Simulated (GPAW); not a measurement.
## Near-edge structure at the O K edge of BaO (P6_3/mmc)

Aim: the near-edge shape at the O K edge of BaO (P6_3/mmc), and what the core hole does to it.

Program: GPAW 26.7.0. Level of theory: X-ray absorption from dipole matrix elements to empty bands, plane-wave PAW LDA. Results are calculated unless marked as measured.

Report form: the programs' logs are mostly left out.

## 1. The starting structure

Symmetry: P6_3/mmc, No. 194, hexagonal system. Conventional cell: a = 3.819 Å, b = 3.819 Å, c = 6.654 Å, α = 90.00°, β = 90.00°, γ = 120.00°. Nearest to Ba lie 6 O at 2.76 Å. Nearest to O lie 6 Ba at 2.76 Å. Farther neighbours and most contacts between anions are not listed.

Coordinates:

```xyz
4
Lattice="3.8186 0.0000 0.0000 -1.9093 3.3070 0.0000 0.0000 0.0000 6.6542" Properties=species:S:1:pos:R:3 pbc="T T T"
Ba    1.9093    1.1023    4.9906
Ba    0.0000    2.2047    1.6635
O     0.0000    0.0000    0.0000
O     0.0000    0.0000    3.3271
```

## 2. Ground state of the crystal

The ground state comes first: it tells whether the system has a gap, which decides how the excited electron is treated.

scf.py reads:

```python
import numpy as np
from ase import Atoms
from ase.parallel import parprint, paropen
from gpaw import GPAW, PW, FermiDirac, Mixer, MixerDif, setup_paths
from gpaw.test import gen
setup_paths.insert(0, '.')
gen('O', name='nch1s', xcname='LDA', corehole=(1, 0, 0), write_xml=True)
from gpaw.mpi import world
world.barrier()

atoms = Atoms('Ba2O2',
    cell=[[3.81863346, 0, 0],
     [-1.90931673, 3.30703359, 0],
     [0, 0, 6.65419919]],
    scaled_positions=[[0.66666667, 0.33333333, 0.75],
     [0.33333333, 0.66666667, 0.25],
     [0, 0, 0],
     [0, 0, 0.5]],
    pbc=True)
atoms.calc = calc = GPAW(legacy_gpaw=True, mode=PW(500), xc='LDA', setups={2: 'nch1s'},
    kpts={'size': (8, 8, 4), 'gamma': True}, occupations=FermiDirac(0.05),
    charge=0, mixer=Mixer(0.1, 5, 50), maxiter=150,
    convergence={'density': 0.0001}, txt='scf.txt')
energy = atoms.get_potential_energy() + calc.get_reference_energy()
ef = calc.get_fermi_level()
out = dict(energy=energy, fermi=ef, forces=atoms.get_forces().tolist())
parprint(f'all-electron energy {energy:.4f} eV, Fermi level {ef:.4f} eV')
ev = np.array([[calc.get_eigenvalues(k, s) for k in range(len(calc.get_ibz_k_points()))] for s in range(calc.get_number_of_spins())])
out['homo'], out['lumo'], out['counts'] = ev[ev < ef].max(), ev[ev > ef].min(), sorted(set((ev < ef).sum((0, 2)).tolist()))
out['filled'] = (ev[:, 0] < ef).sum(1).tolist()
import json
with paropen('out.json', 'w') as f:
    json.dump(out, f)
```

Command:

```bash
$ OMP_NUM_THREADS=1 mpirun -n 4 gpaw python scf.py
```

The job ended after 17 s (4 MPI ranks of Arm Neoverse V2, shared host; peak memory 0.2 GiB).

The mesh shows a gap of 2.27 eV, so the hole is first treated in a charged cell, without the excited electron.

## 3. Spectrum without a core hole, O atom 3

Without a hole the spectrum is the empty density of states of the right symmetry on the absorber, weighted by matrix elements. It needs only the small cell and serves as the baseline. The data set with a hole of occupation 0 only carries the core orbital.

The absorber has 6 Ba at 2.76 Å (octahedral, site symmetry -3m).

xas.py reads:

```python
import numpy as np
from ase import Atoms
from ase.parallel import parprint, paropen
from gpaw import GPAW, PW, FermiDirac, Mixer, MixerDif, setup_paths
from gpaw.test import gen
setup_paths.insert(0, '.')
gen('O', name='nch1s', xcname='LDA', corehole=(1, 0, 0), write_xml=True)
from gpaw.mpi import world
world.barrier()

atoms = Atoms('Ba2O2',
    cell=[[3.81863346, 0, 0],
     [-1.90931673, 3.30703359, 0],
     [0, 0, 6.65419919]],
    scaled_positions=[[0.66666667, 0.33333333, 0.75],
     [0.33333333, 0.66666667, 0.25],
     [0, 0, 0],
     [0, 0, 0.5]],
    pbc=True)
atoms.calc = calc = GPAW(legacy_gpaw=True, mode=PW(500), xc='LDA', setups={2: 'nch1s'},
    kpts={'size': (8, 8, 4), 'gamma': True}, occupations=FermiDirac(0.02),
    charge=0, mixer=Mixer(0.1, 5, 50), maxiter=150,
    convergence={'density': 0.0001}, txt='scf.txt')
energy = atoms.get_potential_energy() + calc.get_reference_energy()
ef = calc.get_fermi_level()
out = dict(energy=energy, fermi=ef, forces=atoms.get_forces().tolist())
parprint(f'all-electron energy {energy:.4f} eV, Fermi level {ef:.4f} eV')
ev = np.array([[calc.get_eigenvalues(k, s) for k in range(len(calc.get_ibz_k_points()))] for s in range(calc.get_number_of_spins())])
out['homo'], out['lumo'], out['counts'] = ev[ev < ef].max(), ev[ev > ef].min(), sorted(set((ev < ef).sum((0, 2)).tolist()))
out['filled'] = (ev[:, 0] < ef).sum(1).tolist()

from ase.units import Ha
from gpaw.xas import dipole_matrix_elements
nb = int(calc.get_number_of_electrons() / 2) + 53
top, nb = nb, nb + 8 + nb // 12
nscf = calc.fixed_density(kpts={'size': (6, 6, 3), 'gamma': True}, nbands=nb,
    convergence={'bands': top, 'eigenstates': 1e-5}, maxiter=60, txt='nscf.txt')
cell = atoms.cell.array
ops = [cell.T @ U.T @ np.linalg.inv(cell.T) for U in nscf.wfs.kd.symmetry.op_scc]
filled = [16]  # bands filled in the ground state, by spin
E = np.arange(-25, 34, 0.1)
fwhm = np.interp(E, [4, 25], [0.9, 3.5])
Y, X, zero, highest = 0, 0, 1e9, 1e9
for spin in range(nscf.get_number_of_spins()):
    wfs = nscf.wfs
    A = dipole_matrix_elements(wfs.setups[2])
    eps = np.zeros((wfs.kd.nibzkpts, nb))
    d = np.zeros((3, A.shape[1], wfs.kd.nibzkpts, nb), complex)
    for kpt in wfs.kpt_u:
        if kpt.s == spin and 2 in kpt.P_ani:
            eps[kpt.k] = kpt.eps_n * Ha
            d[:, :, kpt.k] = (kpt.weight * wfs.nspins / 2) ** 0.5 * np.inner(A, kpt.P_ani[2])
    world.sum(eps)
    world.sum(d)
    T = np.einsum('amkn,bmkn->abkn', d, d.conj()).real
    T = sum(np.einsum('ai,ijkn,bj->abkn', R, T, R) for R in ops) / len(ops)
    empty = np.ones_like(eps, bool) & (np.arange(nb) >= filled[spin])
    zero, highest = min(zero, eps[empty].min()), min(highest, eps[:, top - 1].min())
    lines = [(eps, T, empty)] if spin == 0 else lines + [(eps, T, empty)]
for eps, T, empty in lines:
    f = np.einsum('aakn->akn', T).reshape(3, -1)
    x = eps.ravel() - zero
    w = np.interp(x, E, fwhm) / 2.35482
    g = np.exp(-0.5 * ((E[:, None] - x) / w) ** 2) / (w * (2 * np.pi) ** 0.5)
    Y = Y + (f * empty.ravel()) @ g.T
    X = X + (f * ~empty.ravel()) @ g.T
out.update(E=E.round(2).tolist(), xas=Y.tolist(), xes=X.tolist(), zero=zero, valid=highest - zero, nk=len(eps), nb=nb)
for i in range(0, len(E), 10):
    parprint(f'{E[i]:7.2f}', *(f'{v:10.3e}' for v in Y[:, i]))
import json
with paropen('out.json', 'w') as f:
    json.dump(out, f)
```

Command:

```bash
$ OMP_NUM_THREADS=1 mpirun -n 4 gpaw python xas.py
```

It took 35 s on 4 MPI ranks; peak memory 0.27 GiB.

The O K spectrum, O atom 3, no core hole (energy from the lowest empty level; intensity scaled to a mean of 1 over the first 20 eV; polarised curves are means over the symmetry-equivalent atoms):

| E (eV) | isotropic | ε ⊥ c | ε ∥ c |
| --- | --- | --- | --- |
| -2.0 | 0.00 | 0.00 | 0.00 |
| -1.0 | 0.00 | 0.00 | 0.00 |
| 0.0 | 0.03 | 0.01 | 0.07 |
| 1.0 | 0.42 | 0.15 | 0.95 |
| 2.0 | 1.24 | 1.18 | 1.37 |
| 3.0 | 1.59 | 2.09 | 0.59 |
| 4.0 | 1.61 | 1.67 | 1.50 |
| 5.0 | 2.06 | 2.20 | 1.79 |
| 6.0 | 1.68 | 1.56 | 1.93 |
| 7.0 | 1.20 | 1.09 | 1.43 |
| 8.0 | 0.62 | 0.49 | 0.87 |
| 9.0 | 0.75 | 0.56 | 1.12 |
| 10.0 | 0.88 | 0.84 | 0.98 |
| 11.0 | 0.91 | 0.99 | 0.76 |
| 12.0 | 0.75 | 0.77 | 0.71 |
| 13.0 | 0.77 | 0.79 | 0.73 |
| 14.0 | 1.01 | 1.03 | 0.98 |
| 15.0 | 1.02 | 1.03 | 1.00 |
| 16.0 | 0.88 | 0.89 | 0.86 |
| 17.0 | 0.81 | 0.85 | 0.73 |
| 18.0 | 0.72 | 0.79 | 0.57 |
| 19.0 | 0.65 | 0.72 | 0.50 |
| 20.0 | 0.71 | 0.76 | 0.62 |
| 21.0 | 0.84 | 0.85 | 0.83 |
| 22.0 | 0.90 | 0.86 | 0.99 |
| 23.0 | 0.86 | 0.81 | 0.96 |
| 24.0 | 0.78 | 0.77 | 0.81 |
| 25.0 | 0.70 | 0.71 | 0.67 |
| 26.0 | 0.63 | 0.63 | 0.62 |
| 27.0 | 0.60 | 0.56 | 0.67 |
| 28.0 | 0.63 | 0.56 | 0.77 |
| 29.0 | 0.68 | 0.60 | 0.84 |
| 30.0 | 0.70 | 0.64 | 0.82 |
| 31.0 | 0.67 | 0.64 | 0.72 |

Main maxima below 24 eV (height): 2.8 eV (1.61), 5.2 eV (2.10), 10.7 eV (0.93), 14.5 eV (1.06) and 22.0 eV (0.90). A K edge sees empty p states on the absorber.

The same matrix elements for filled bands give the O K emission of O atom 3 (ground-state approximation; energy from the lowest empty level, largest value 1):

| E (eV) | emission |
| --- | --- |
| -24.00 | 0.00 |
| -23.25 | 0.00 |
| -22.50 | 0.00 |
| -21.75 | 0.00 |
| -21.00 | 0.00 |
| -20.25 | 0.00 |
| -19.50 | 0.00 |
| -18.75 | 0.00 |
| -18.00 | 0.00 |
| -17.25 | 0.00 |
| -16.50 | 0.00 |
| -15.75 | 0.00 |
| -15.00 | 0.00 |
| -14.25 | 0.00 |
| -13.50 | 0.01 |
| -12.75 | 0.01 |
| -12.00 | 0.00 |
| -11.25 | 0.00 |
| -10.50 | 0.00 |
| -9.75 | 0.00 |
| -9.00 | 0.00 |
| -8.25 | 0.00 |
| -7.50 | 0.00 |
| -6.75 | 0.00 |
| -6.00 | 0.00 |
| -5.25 | 0.00 |
| -4.50 | 0.11 |
| -3.75 | 0.65 |
| -3.00 | 0.95 |
| -2.25 | 0.27 |
| -1.50 | 0.01 |
| -0.75 | 0.00 |
| 0.00 | 0.00 |
| 0.75 | 0.00 |
| 1.50 | 0.00 |
| 2.25 | 0.00 |
| 3.00 | 0.00 |

Emission maxima: -3.2 eV (1.00).

## 4. Reference energy of the supercell

The photon energy needs a difference of total energies, so the cell and mesh of the coming hole run are first run without a hole.

scf.py: that of step 2 with these lines changed.

```diff
@@ -10,13 +10,21 @@
 
-atoms = Atoms('Ba2O2',
-    cell=[[3.81863346, 0, 0],
-     [-1.90931673, 3.30703359, 0],
+atoms = Atoms('Ba6O6',
+    cell=[[0, 6.61406717, 0],
+     [-5.72795019, 3.30703359, 0],
      [0, 0, 6.65419919]],
-    scaled_positions=[[0.66666667, 0.33333333, 0.75],
-     [0.33333333, 0.66666667, 0.25],
+    scaled_positions=[[0.33333333, 0.66666667, 0.75],
+     [0.66666667, 0, 0.75],
+     [0, 0.33333333, 0.75],
+     [0.33333333, 0, 0.25],
+     [0.66666667, 0.33333333, 0.25],
+     [0, 0.66666667, 0.25],
      [0, 0, 0],
-     [0, 0, 0.5]],
+     [0.33333333, 0.33333333, 0],
+     [0.66666667, 0.66666667, 0],
+     [0, 0, 0.5],
+     [0.33333333, 0.33333333, 0.5],
+     [0.66666667, 0.66666667, 0.5]],
     pbc=True)
-atoms.calc = calc = GPAW(legacy_gpaw=True, mode=PW(500), xc='LDA', setups={2: 'nch1s'},
-    kpts={'size': (8, 8, 4), 'gamma': True}, occupations=FermiDirac(0.05),
+atoms.calc = calc = GPAW(legacy_gpaw=True, mode=PW(500), xc='LDA', setups={6: 'nch1s'},
+    kpts={'size': (3, 3, 3), 'gamma': True}, occupations=FermiDirac(0.02),
     charge=0, mixer=Mixer(0.1, 5, 50), maxiter=150,
```

Command:

```bash
$ OMP_NUM_THREADS=1 mpirun -n 4 gpaw python scf.py
```

Run time: 53 s. Hardware: 4 MPI ranks; peak memory 0.29 GiB; 3.5 min of CPU time.

Reference energy: -1338891.392 eV with the cores included.

## 5. Spectrum with FCH, O atom 3

The holes are 6.6 Å apart. In GPAW the data set carries the hole's charge, so charge=0 means a charged cell and charge=-1 a neutral one. The excited electron is left out and a uniform background balances the charge. After the field has converged, empty bands are computed with the density fixed and the dipole matrix elements are summed.

xas.py: that of step 3 with these lines changed.

```diff
@@ -6,3 +6,3 @@
 setup_paths.insert(0, '.')
-gen('O', name='nch1s', xcname='LDA', corehole=(1, 0, 0), write_xml=True)
+gen('O', name='fch1s', xcname='LDA', corehole=(1, 0, 1), write_xml=True)
 from gpaw.mpi import world
@@ -10,13 +10,21 @@
 
-atoms = Atoms('Ba2O2',
-    cell=[[3.81863346, 0, 0],
-     [-1.90931673, 3.30703359, 0],
+atoms = Atoms('Ba6O6',
+    cell=[[0, 6.61406717, 0],
+     [-5.72795019, 3.30703359, 0],
      [0, 0, 6.65419919]],
-    scaled_positions=[[0.66666667, 0.33333333, 0.75],
-     [0.33333333, 0.66666667, 0.25],
+    scaled_positions=[[0.33333333, 0.66666667, 0.75],
+     [0.66666667, 0, 0.75],
+     [0, 0.33333333, 0.75],
+     [0.33333333, 0, 0.25],
+     [0.66666667, 0.33333333, 0.25],
+     [0, 0.66666667, 0.25],
      [0, 0, 0],
-     [0, 0, 0.5]],
+     [0.33333333, 0.33333333, 0],
+     [0.66666667, 0.66666667, 0],
+     [0, 0, 0.5],
+     [0.33333333, 0.33333333, 0.5],
+     [0.66666667, 0.66666667, 0.5]],
     pbc=True)
-atoms.calc = calc = GPAW(legacy_gpaw=True, mode=PW(500), xc='LDA', setups={2: 'nch1s'},
-    kpts={'size': (8, 8, 4), 'gamma': True}, occupations=FermiDirac(0.02),
+atoms.calc = calc = GPAW(legacy_gpaw=True, mode=PW(500), xc='LDA', setups={6: 'fch1s'},
+    kpts={'size': (3, 3, 3), 'gamma': True}, occupations=FermiDirac(0.02),
     charge=0, mixer=Mixer(0.1, 5, 50), maxiter=150,
@@ -33,5 +41,5 @@
 from gpaw.xas import dipole_matrix_elements
-nb = int(calc.get_number_of_electrons() / 2) + 53
+nb = int(calc.get_number_of_electrons() / 2) + 153
 top, nb = nb, nb + 8 + nb // 12
-nscf = calc.fixed_density(kpts={'size': (6, 6, 3), 'gamma': True}, nbands=nb,
+nscf = calc.fixed_density(kpts={'size': (4, 4, 3), 'gamma': True}, nbands=nb,
     convergence={'bands': top, 'eigenstates': 1e-5}, maxiter=60, txt='nscf.txt')
@@ -39,4 +47,4 @@
 ops = [cell.T @ U.T @ np.linalg.inv(cell.T) for U in nscf.wfs.kd.symmetry.op_scc]
-filled = [16]  # bands filled in the ground state, by spin
-E = np.arange(-25, 34, 0.1)
+filled = [48]  # bands filled in the ground state, by spin
+E = np.arange(-6, 34, 0.1)
 fwhm = np.interp(E, [4, 25], [0.9, 3.5])
@@ -45,3 +53,3 @@
     wfs = nscf.wfs
-    A = dipole_matrix_elements(wfs.setups[2])
+    A = dipole_matrix_elements(wfs.setups[6])
     eps = np.zeros((wfs.kd.nibzkpts, nb))
@@ -49,5 +57,5 @@
     for kpt in wfs.kpt_u:
-        if kpt.s == spin and 2 in kpt.P_ani:
+        if kpt.s == spin and 6 in kpt.P_ani:
             eps[kpt.k] = kpt.eps_n * Ha
-            d[:, :, kpt.k] = (kpt.weight * wfs.nspins / 2) ** 0.5 * np.inner(A, kpt.P_ani[2])
+            d[:, :, kpt.k] = (kpt.weight * wfs.nspins / 2) ** 0.5 * np.inner(A, kpt.P_ani[6])
     world.sum(eps)
```

Command:

```bash
$ OMP_NUM_THREADS=1 mpirun -n 4 gpaw python xas.py
```

Run time: 5.3 min. Hardware: 4 MPI ranks; peak memory 0.56 GiB.

The O K spectrum, O atom 3, full core hole (charged cell) (energy from the lowest empty level; intensity scaled to a mean of 1 over the first 20 eV; polarised curves are means over the symmetry-equivalent atoms):

| E (eV) | isotropic | ε ⊥ c | ε ∥ c |
| --- | --- | --- | --- |
| -2.0 | 0.00 | 0.00 | 0.00 |
| -1.5 | 0.00 | 0.00 | 0.00 |
| -1.0 | 0.00 | 0.00 | 0.00 |
| -0.5 | 0.00 | 0.00 | 0.00 |
| 0.0 | 0.03 | 0.01 | 0.08 |
| 0.5 | 0.22 | 0.06 | 0.53 |
| 1.0 | 0.51 | 0.26 | 1.01 |
| 1.5 | 1.01 | 0.94 | 1.15 |
| 2.0 | 1.75 | 2.07 | 1.10 |
| 2.5 | 1.94 | 2.55 | 0.72 |
| 3.0 | 1.61 | 2.00 | 0.84 |
| 3.5 | 1.57 | 1.56 | 1.60 |
| 4.0 | 1.73 | 1.58 | 2.02 |
| 4.5 | 1.81 | 1.68 | 2.07 |
| 5.0 | 1.67 | 1.66 | 1.69 |
| 5.5 | 1.42 | 1.32 | 1.64 |
| 6.0 | 1.12 | 0.97 | 1.41 |
| 6.5 | 0.90 | 0.78 | 1.15 |
| 7.0 | 0.78 | 0.63 | 1.09 |
| 7.5 | 0.64 | 0.48 | 0.95 |
| 8.0 | 0.54 | 0.40 | 0.83 |
| 8.5 | 0.61 | 0.48 | 0.87 |
| 9.0 | 0.75 | 0.68 | 0.89 |
| 9.5 | 0.85 | 0.87 | 0.81 |
| 10.0 | 0.90 | 0.97 | 0.75 |
| 10.5 | 0.93 | 1.01 | 0.77 |
| 11.0 | 0.93 | 0.98 | 0.81 |
| 11.5 | 0.90 | 0.93 | 0.82 |
| 12.0 | 0.86 | 0.90 | 0.80 |
| 12.5 | 0.88 | 0.92 | 0.79 |
| 13.0 | 0.95 | 1.00 | 0.86 |
| 13.5 | 1.05 | 1.08 | 0.98 |
| 14.0 | 1.09 | 1.11 | 1.06 |
| 14.5 | 1.05 | 1.06 | 1.03 |
| 15.0 | 0.97 | 0.99 | 0.93 |
| 15.5 | 0.91 | 0.94 | 0.86 |
| 16.0 | 0.91 | 0.94 | 0.85 |
| 16.5 | 0.93 | 0.97 | 0.83 |
| 17.0 | 0.91 | 0.98 | 0.77 |
| 17.5 | 0.84 | 0.93 | 0.67 |
| 18.0 | 0.77 | 0.86 | 0.59 |
| 18.5 | 0.72 | 0.80 | 0.57 |
| 19.0 | 0.73 | 0.78 | 0.64 |
| 19.5 | 0.80 | 0.81 | 0.76 |
| 20.0 | 0.89 | 0.87 | 0.92 |
| 20.5 | 0.98 | 0.93 | 1.06 |
| 21.0 | 1.03 | 0.97 | 1.17 |
| 21.5 | 1.05 | 0.97 | 1.20 |
| 22.0 | 1.02 | 0.95 | 1.16 |
| 22.5 | 0.96 | 0.91 | 1.06 |
| 23.0 | 0.89 | 0.86 | 0.94 |
| 23.5 | 0.82 | 0.82 | 0.83 |
| 24.0 | 0.77 | 0.79 | 0.75 |
| 24.5 | 0.74 | 0.76 | 0.71 |
| 25.0 | 0.72 | 0.73 | 0.70 |
| 25.5 | 0.71 | 0.70 | 0.73 |
| 26.0 | 0.71 | 0.68 | 0.77 |
| 26.5 | 0.72 | 0.66 | 0.83 |
| 27.0 | 0.73 | 0.66 | 0.88 |
| 27.5 | 0.75 | 0.66 | 0.93 |
| 28.0 | 0.77 | 0.68 | 0.96 |
| 28.5 | 0.79 | 0.70 | 0.97 |
| 29.0 | 0.79 | 0.71 | 0.95 |
| 29.5 | 0.79 | 0.73 | 0.90 |
| 30.0 | 0.77 | 0.74 | 0.84 |
| 30.5 | 0.75 | 0.74 | 0.78 |

Main maxima below 24 eV (height): 2.4 eV (1.96), 4.5 eV (1.81), 10.7 eV (0.93), 14.0 eV (1.09) and 21.4 eV (1.05). 

The hole costs E(hole) − E(ground) = 524.02 eV, and the lowest empty level of the hole cell on the spectrum's mesh lies at 9.29 eV, which puts the zero at 533.31 eV. One term is added: -8.83 eV, since the hole is spin-paired here and a spin-polarised one costs that much less in the free atom (computed apart). The photon energy is then 524.48 eV. The functional and the charged cell's background leave an error in such absolute values: in the free atom LDA prices this hole 4.1 eV below PBE (computed apart), and PBE is itself good to a few eV.

## 6. Spectrum with HCH, O atom 3

The holes are 6.6 Å apart. The data set carries half a charge, which charge=0 leaves uncompensated but for the background. Half a hole is Slater's transition state, a compromise that weakens the attraction. After the field has converged, empty bands are computed with the density fixed and the dipole matrix elements are summed.

Changed against the first core-hole run: core hole from full to half.

xas.py: that of step 5 with these lines changed.

```diff
@@ -6,3 +6,3 @@
 setup_paths.insert(0, '.')
-gen('O', name='fch1s', xcname='LDA', corehole=(1, 0, 1), write_xml=True)
+gen('O', name='hch1s', xcname='LDA', corehole=(1, 0, 0.5), write_xml=True)
 from gpaw.mpi import world
@@ -27,3 +27,3 @@
     pbc=True)
-atoms.calc = calc = GPAW(legacy_gpaw=True, mode=PW(500), xc='LDA', setups={6: 'fch1s'},
+atoms.calc = calc = GPAW(legacy_gpaw=True, mode=PW(500), xc='LDA', setups={6: 'hch1s'},
     kpts={'size': (3, 3, 3), 'gamma': True}, occupations=FermiDirac(0.02),
```

Run time: 5.4 min. Hardware: 4 MPI ranks; peak memory 0.57 GiB; 21 min of CPU time.

| E (eV) | first run | this run |
| --- | --- | --- |
| -2.0 | 0.00 | 0.00 |
| -1.0 | 0.00 | 0.00 |
| 0.0 | 0.03 | 0.03 |
| 1.0 | 0.51 | 0.45 |
| 2.0 | 1.75 | 1.43 |
| 3.0 | 1.61 | 1.68 |
| 4.0 | 1.73 | 1.62 |
| 5.0 | 1.67 | 2.02 |
| 6.0 | 1.12 | 1.38 |
| 7.0 | 0.78 | 0.96 |
| 8.0 | 0.54 | 0.61 |
| 9.0 | 0.75 | 0.74 |
| 10.0 | 0.90 | 0.85 |
| 11.0 | 0.93 | 0.89 |
| 12.0 | 0.86 | 0.83 |
| 13.0 | 0.95 | 0.87 |
| 14.0 | 1.09 | 1.04 |
| 15.0 | 0.97 | 0.98 |
| 16.0 | 0.91 | 0.89 |
| 17.0 | 0.91 | 0.88 |
| 18.0 | 0.77 | 0.74 |
| 19.0 | 0.73 | 0.67 |
| 20.0 | 0.89 | 0.78 |
| 21.0 | 1.03 | 0.93 |
| 22.0 | 1.02 | 0.97 |
| 23.0 | 0.89 | 0.89 |
| 24.0 | 0.77 | 0.77 |
| 25.0 | 0.72 | 0.69 |
| 26.0 | 0.71 | 0.66 |
| 27.0 | 0.73 | 0.66 |
| 28.0 | 0.77 | 0.70 |
| 29.0 | 0.79 | 0.73 |
| 30.0 | 0.77 | 0.72 |

Against the first run the r.m.s. difference is 11 %. Another feature, at 4.8 eV (2.06), becomes the highest below 16 eV; the one at 2.4 eV (1.96) is now at 2.6 eV (1.78).

## 7. Cell without a hole, the energy reference

The cell and mesh change for the next run, so it gets a reference energy of its own.

scf.py: that of step 4 with these lines changed.

```diff
@@ -10,21 +10,13 @@
 
-atoms = Atoms('Ba6O6',
-    cell=[[0, 6.61406717, 0],
-     [-5.72795019, 3.30703359, 0],
-     [0, 0, 6.65419919]],
-    scaled_positions=[[0.33333333, 0.66666667, 0.75],
-     [0.66666667, 0, 0.75],
-     [0, 0.33333333, 0.75],
-     [0.33333333, 0, 0.25],
-     [0.66666667, 0.33333333, 0.25],
-     [0, 0.66666667, 0.25],
+atoms = Atoms('Ba2O2',
+    cell=[[1.90931673, -3.30703359, 0],
+     [-1.90931673, -3.30703359, 0],
+     [0, 0, -6.65419919]],
+    scaled_positions=[[0.33333333, 0.33333333, 0.25],
+     [0.66666667, 0.66666667, 0.75],
      [0, 0, 0],
-     [0.33333333, 0.33333333, 0],
-     [0.66666667, 0.66666667, 0],
-     [0, 0, 0.5],
-     [0.33333333, 0.33333333, 0.5],
-     [0.66666667, 0.66666667, 0.5]],
+     [0, 0, 0.5]],
     pbc=True)
-atoms.calc = calc = GPAW(legacy_gpaw=True, mode=PW(500), xc='LDA', setups={6: 'nch1s'},
-    kpts={'size': (3, 3, 3), 'gamma': True}, occupations=FermiDirac(0.02),
+atoms.calc = calc = GPAW(legacy_gpaw=True, mode=PW(500), xc='LDA', setups={2: 'nch1s'},
+    kpts={'size': (5, 5, 3), 'gamma': True}, occupations=FermiDirac(0.02),
     charge=0, mixer=Mixer(0.1, 5, 50), maxiter=150,
```

Command:

```bash
$ OMP_NUM_THREADS=1 mpirun -n 4 gpaw python scf.py
```

The job ended after 5.7 s (4 MPI ranks; peak memory 0.18 GiB).

(Continued in part 2 of 2.)

[Logs are printed without paths, hosts, clocks, repeated set-up lines and the standing remarks that a program may print on its own settings, such as how far it seeks lower states.]

[Hosts, paths, dates, database ids (printed as entryN), source tags and the programs' standing remarks are cut or masked in the printed files.]

[Lists of maxima count a maximum above −3 eV only where it reaches 4 % of the highest in the window and stands out from its surroundings by 2 % of it (1.5 % where it reaches 55 %); shoulders and weaker maxima are passed over, and of the rest the first, up to two pre-edge ones and the few strongest are named.]
